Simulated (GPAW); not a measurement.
The La L₃ edge of atom 2 in La2BiO2 (I4/mmm), with 4 O at 2.37 Å (4-fold, site symmetry 4mm), was computed in 2 ways: excited-electron core hole (neutral cell) and half core hole. Program and functional: GPAW, LDA, without spin-orbit coupling, Gaussian full width 3.41 eV up to 4 eV, rising linearly to 3.5 eV at 25 eV; cells of 20 atoms.

Each run is counted from its own lowest empty level or Fermi level and scaled to a mean of 1 over its first 20 eV.

```csv
E (eV),run 1,run 2
-2.00,0.12,0.36
-1.25,0.31,0.80
-0.50,0.65,1.43
0.25,1.14,2.09
1.00,1.66,2.56
1.75,2.09,2.71
2.50,2.32,2.55
3.25,2.32,2.18
4.00,2.12,1.72
4.75,1.76,1.27
5.50,1.35,0.90
6.25,0.97,0.63
7.00,0.68,0.48
7.75,0.53,0.44
8.50,0.52,0.49
9.25,0.60,0.59
10.00,0.70,0.68
10.75,0.76,0.71
11.50,0.74,0.67
12.25,0.66,0.60
13.00,0.58,0.54
13.75,0.53,0.52
14.50,0.53,0.53
15.25,0.56,0.58
16.00,0.61,0.62
16.75,0.64,0.64
17.50,0.65,0.64
18.25,0.65,0.63
19.00,0.62,0.60
19.75,0.59,0.57
20.50,0.56,0.53
21.25,0.51,0.49
22.00,0.48,0.46
22.75,0.45,0.44
23.50,0.44,0.44
24.25,0.44,0.45
25.00,0.44,0.47
25.75,0.45,0.48
26.50,0.47,0.51
27.25,0.49,0.54
28.00,0.54,0.59
28.75,0.59,0.65
29.50,0.65,0.70
30.25,0.69,0.74
```

**Question.** Which run is which?

Run 1: half core hole (area from −2 to 6 eV 12.0, main maxima 2.8 eV (2.35), 11.0 eV (0.76) and 17.6 eV (0.65)). Run 2: excited-electron core hole (neutral cell) (area from −2 to 6 eV 13.9, main maxima 1.8 eV (2.71), 10.6 eV (0.71) and 17.2 eV (0.64)). 

Wall times of the underlying runs (GPAW, LDA, La2BiO2, cutoff 500 eV), all on 4 MPI ranks of Arm Neoverse V2, shared host:

| run | atoms | k-mesh | spectrum's k-mesh | empty bands | core hole | wall time |
| --- | --- | --- | --- | --- | --- | --- |
| SCF | 5 | 7×7×7 | – | – | – | 69 s |
| core-level spectrum | 20 | 3×2×2 | 3×2×2 | 322 | XCH | 9.8 min |
| core-level spectrum | 20 | 3×2×2 | 3×2×2 | 322 | HCH | 9.9 min |

[Banner, clock and machine lines of the logs are left out without a mark of their own.]

[Logs are printed without paths, hosts, clocks, repeated set-up lines and the standing remarks that a program may print on its own settings, such as how far it seeks lower states.]

[Hosts, paths, dates, database ids (printed as entryN), source tags and the programs' standing remarks are cut or masked in the printed files.]

[Lists of maxima count a maximum above −3 eV only where it reaches 4 % of the highest in the window and stands out from its surroundings by 2 % of it (1.5 % where it reaches 55 %); shoulders and weaker maxima are passed over, and of the rest the first, up to two pre-edge ones and the few strongest are named.]
